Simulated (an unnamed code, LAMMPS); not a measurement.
# Settings and their price: glassy 59SiO2-41ZnO (mol %) (140 atoms)

Density of this cell: 3.40 g/cm³. The cell holds 140 atoms: 32 Si, 22 Zn and 86 O. Its edges and angles: a = 12.197 Å, b = 12.197 Å, c = 12.197 Å, α = 90.0°, β = 90.0°, γ = 90.0°. 140 atoms (32 Si, 22 Zn, 86 O) placed at random at 3.08 g/cm³, melted at 4000 K for 10 ps at fixed volume with the Morse and Coulomb pair potential with partial charges (Pedone, Malavasi, Menziani, Cormack and Segre, J. Phys. Chem. B 110, 11780 (2006)). Quenched from 4000 K to 300 K at 50 K/ps and fixed volume, held 10 ps at zero pressure, then minimised at fixed cell.

Geometry: as built.

Reference run: Kohn-Sham DFT, PBE, PAW (set soft_2), plane waves (unnamed code), cutoff 420 eV, Γ point, fixed occupations.

```
r.m.s. force component                           : 0.8239 eV/Å
pressure                                         : 5.551 GPa
gap (highest filled to lowest empty level) : 1.987 eV
SCF cycles                                       : 11
time                                             : 18 s on 8 threads of Intel Xeon Platinum 8488C (Sapphire Rapids), shared host
```

**Question.** The same geometry is run again with each of these changes. How far do the results move, and how long does each run take?
- dispersion D3(BJ)
- support functions low
- k-mesh 2×2×2
- functional RPBE
- own harder PAW set (930 eV)
- functional BLYP

Differences are against the plane-wave reference (Kohn-Sham DFT, PBE, PAW (set soft_2), plane waves), whose r.m.s. force component is 0.824 eV/Å. Energies are set beside the reference only for runs with its functional, potentials and electron count. Times are for 8 threads of Intel Xeon Platinum 8488C (Sapphire Rapids), shared host. The reference's time includes ELF and grids, which some other runs skip.

```csv
run,"Δ force, r.m.s. (meV/Å)",share of r.m.s. force (%),Δ energy (meV/atom),Δ pressure (GPa),Δ gap (eV),cycles,time,host memory (GiB)
reference,-,-,-,-,-,11,18 s,3.1
dispersion D3(BJ),6.05,0.734,-,-2.09,0,11,17 s,3.1
support functions low,1.05,0.128,-5.30,-0.0012,0.0016,15,1.8 min,4.8
k-mesh 2×2×2,1.95,0.237,-0.439,0.0092,-0.0016,11,2.8 min,11
functional RPBE,55.7,6.76,-,3.61,0.106,11,17 s,3.1
own harder PAW set (930 eV),4.58,0.555,-,-0.0802,0.0029,14,70 s,9.8
functional BLYP,52.3,6.35,-,2.20,-0.0098,12,18 s,3.1
```

Among the changes of functional, dispersion, potentials or spin set against this reference, functional RPBE moves the forces most, by 56 meV/Å r.m.s. (6.8 %). Among numerical settings the force difference runs from 1.1 meV/Å (support functions low) to 1.9 meV/Å (k-mesh 2×2×2). At 140 atoms the run with support functions low takes roughly 6.0 times the time of plane waves (whose run also made extra analyses, so the like-for-like ratio is larger), in 15 SCF cycles against 11. Differences between support functions and plane waves include what basis error the plane-wave run still has. 

[Logs are printed without paths, hosts, clocks, repeated set-up lines and the standing remarks that a program may print on its own settings, such as how far it seeks lower states.]

[Hosts, paths, dates, database ids (printed as entryN), source tags and the programs' standing remarks are cut or masked in the printed files.]
